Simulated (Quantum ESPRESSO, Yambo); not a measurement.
Related calculations, starting from CdSe (F-43m).

```xyz
2
Lattice="0.0000 3.0250 3.0250 3.0250 0.0000 3.0250 3.0250 3.0250 0.0000" Properties=species:S:1:pos:R:3 pbc="T T T"
Cd    0.0000    0.0000    0.0000
Se    4.5375    4.5375    4.5375
```

The lattice is a measured one from papers, the positions are the Materials Project's; both are kept fixed.

G0W0 on PBE (4×4×4 mesh, Godby-Needs plasmon pole) with the screening cutoff raised and the other setting held. Program: Yambo 5.3.0.

```
                             run  1000 × cutoff^(−3/2) (eV^(−3/2))  G0W0 gap (eV)
111 bands, screening to 326.5 eV                            0.1695          1.277
111 bands, screening to 258.5 eV                            0.2406          1.270
 111 bands, screening to 81.6 eV                             1.357          1.233
```

Q: Fit the values against 1000 × cutoff^(−3/2) by a straight line and predict the withheld run, 111 bands, screening to 129.3 eV (1000 × cutoff^(−3/2) = 0.6801). How good is the prediction?

Least squares: the means are x = 0.5889 and y = 1.260 eV; Σ(x − x̄)(y − ȳ) = -0.03132 and Σ(x − x̄)² = 0.8866, so the slope is -0.03532.

G0W0: 1.281 −0.0353 x eV, with an r.m.s. residual of 0.002 eV. It predicts 1.257 eV; the run gave 1.256 eV, a miss of −0.001 eV, 2 % of the range of the series. The prediction is good.

With all rows in place the slope between neighbours lies between -0.08788 and -0.03271, so the series is no line and its intercept is not to be trusted; the two rows nearest to it give 1.291 eV.

Bands and cutoff are coupled, so one setting never gives the basis limit.

Limits: not at the basis limit; no spin-orbit coupling; coarse k mesh.

Measured cost of this study's runs, whether or not they are used above (PBE, CdSe, 2 atoms, cutoff 104 Ry), all on 8 MPI ranks of Intel Xeon at 2.60GHz (Ice Lake), shared host:

| program | run | k-mesh | bands | wall time |
| --- | --- | --- | --- | --- |
| Quantum ESPRESSO's pw.x | SCF | 6×6×6 | – | 7 s |
| Quantum ESPRESSO's pw.x | states at fixed density | 4×4×4 | 377 | 29 s |

Each time is that of one step. Some steps read the files of earlier runs, which need not all be listed here.

[Paths, hosts, dates, memory and timing lines, banners, echoed tables and standing remarks are left out of the program output.]

[Logs are printed without paths, hosts, clocks, repeated set-up lines and the standing remarks that a program may print on its own settings, such as how far it seeks lower states.]

[Runs of the session that timed out or met a known fault of the program may be left out.]

[Hosts, paths, dates, database ids (printed as entryN), source tags and the programs' standing remarks are cut or masked in the printed files.]

[This study's Quantum ESPRESSO runs used version 7.5.]
